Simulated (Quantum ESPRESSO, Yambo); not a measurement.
A series of runs on Diamond (Fd-3m, 2 atoms a cell).

Symmetry: Fd-3m, No. 227, cubic system. The conventional cell has a = 3.567 Å, b = 3.567 Å, c = 3.567 Å, α = 90.00°, β = 90.00°, γ = 90.00°. C has 4 C at 1.54 Å nearest.

```
C
1.0
     0.00000    1.78337    1.78337
     1.78337    0.00000    1.78337
     1.78337    1.78337    0.00000
C
2
Direct
  0.00000 0.00000 0.00000
  0.25000 0.25000 0.25000
```

The cell and positions come from the Crystallography Open Database and are kept as given unless a step says otherwise.

Gaps on the mesh. One mesh (6×6×6), Godby-Needs plasmon pole, 51 bands in every cell; hydrostatic strain per length. Fractional positions are the same in all cells. Program: Yambo 5.3.0.

```tsv
run	strain (%)	PBE gap (eV)	G0W0 gap (eV)
-2 %	-2	4.351	5.675
+0 %	0	4.207	5.507
+1 %	1	4.136	5.425
+2 %	2	4.067	5.339
```

Question: Fit the last column against the strain by a parabola and predict the withheld run, -1 % (strain = -1). How good is the prediction?

A parabola y = a + b x + c x² by least squares on 4 rows; the slopes between neighbouring rows, -0.0839, -0.0822 and -0.0859 eV per %, rise and fall, which is numerical noise more than curvature, so slope and curvature are rough.

G0W0: 5.508 −0.0838 x −0.00019 x² eV, with an r.m.s. residual of 0.001 eV. It predicts 5.592 eV; the run gave 5.590 eV, a miss of −0.002 eV, 1 % of the range of the series. The prediction is good.

At zero strain the slopes are −71 (PBE) and −84 (G0W0) meV per %. A change of 1 % in length is 3 % in volume, so the volume deformation potential of this gap is -2.79 eV in G0W0.

Limits: not at the basis limit; coarse k mesh.

Wall times in the study that this comes from, which may hold more runs than are used here (PBE, C, 2 atoms, cutoff 74 Ry), all on 4 MPI ranks of Arm Neoverse V1, shared host:

| program | run | k-mesh | bands | runs | wall time |
| --- | --- | --- | --- | --- | --- |
| Quantum ESPRESSO's pw.x | SCF | 10×10×10 | – | 5 | 1.5 to 2.6 s each |
| Quantum ESPRESSO's pw.x | states at fixed density | 6×6×6 | 51 | 5 | 1.4 to 1.9 s each |

Each time is that of one step. Some steps read the files of earlier runs, which need not all be listed here.

[Paths, hosts, dates, memory and timing lines, banners, echoed tables and standing remarks are left out of the program output.]

[Logs are printed without paths, hosts, clocks, repeated set-up lines and the standing remarks that a program may print on its own settings, such as how far it seeks lower states.]

[Runs of the session that timed out or met a known fault of the program may be left out.]

[Hosts, paths, dates, database ids (printed as entryN), source tags and the programs' standing remarks are cut or masked in the printed files.]

[This study's Quantum ESPRESSO runs used version 7.5.]
